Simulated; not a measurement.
**Whose spectrum is this?**

Method: LDA, independent particles, without spin-orbit coupling, line width 0.1 eV (Gaussian); metals get a typed carrier damping. The response is along the first axis of the cell.

E (eV), absorbance (%) and a bar:
```
     0.00       0.00 
     0.50       0.00 
     1.00       0.00 
     1.50       0.00 
     2.00       0.32 #
     2.50       0.13 
     3.00       0.09 
     3.50       0.11 
     4.00       0.47 #
     4.50       3.30 ##########
     5.00       4.40 #############
     5.50       5.53 ################
     6.00       4.67 ##############
     6.50       5.43 ################
     7.00       7.22 #####################
     7.50       5.43 ################
     8.00       6.00 ##################
     8.50       6.84 ####################
     9.00       8.88 ##########################
     9.50       6.67 ###################
    10.00       6.13 ##################
    10.50       5.85 #################
    11.00      10.27 ##############################
    11.50       5.75 #################
    12.00       4.97 ###############
```

To which candidate does it belong?
A. H2RuO2 sheet (P-3m1)
B. CdH2S2 sheet (C2)
C. CaH2SO sheet (P3m1)

C. CaH2SO sheet (P3m1): least direct gap 1.86 eV, static polarisability 1.18 Å, strongest peak along the first axis at 10.96 eV. The others: H2RuO2 sheet (P-3m1), least direct gap 0.85 eV, static polarisability 2.70 Å, strongest peak along the first axis at 6.51 eV; CdH2S2 sheet (C2), least direct gap 2.33 eV, static polarisability 2.12 Å, strongest peak along the first axis at 5.04 eV.

Cells made by substitution are models, which may or may not match a known phase.

Measured cost of this study's runs, whether or not they are used above (5 atoms, cutoff 420 eV), all on 4 threads of AMD EPYC 9R45 (Zen 5), shared host:

| run | level | formula | k-mesh | dense mesh | wall time |
| --- | --- | --- | --- | --- | --- |
| cell relaxation | PBE | CaH2SO | 8×8×1 | – | 7.3 s |
| SCF and bands | PBE | CaH2SO | 8×8×1 | – | 4 s |
| SCF and optical response | LDA | CaH2SO | 8×8×1 | 12×12×1 | 19 s |
| cell relaxation | PBE | H2RuO2 | 9×9×1 | – | 2.3 s |
| SCF and bands | PBE | H2RuO2 | 9×9×1 | – | 0.75 s |
| SCF and optical response | LDA | H2RuO2 | 9×9×1 | 12×12×1 | 4.9 s |
| cell relaxation | PBE | CdH2S2 | 7×7×1 | – | 16 s |
| SCF and bands | PBE | CdH2S2 | 7×7×1 | – | 2.7 s |
| SCF and optical response | LDA | CdH2S2 | 7×7×1 | 10×10×1 | 15 s |

[Logs are printed without paths, hosts, clocks, repeated set-up lines and the standing remarks that a program may print on its own settings, such as how far it seeks lower states.]
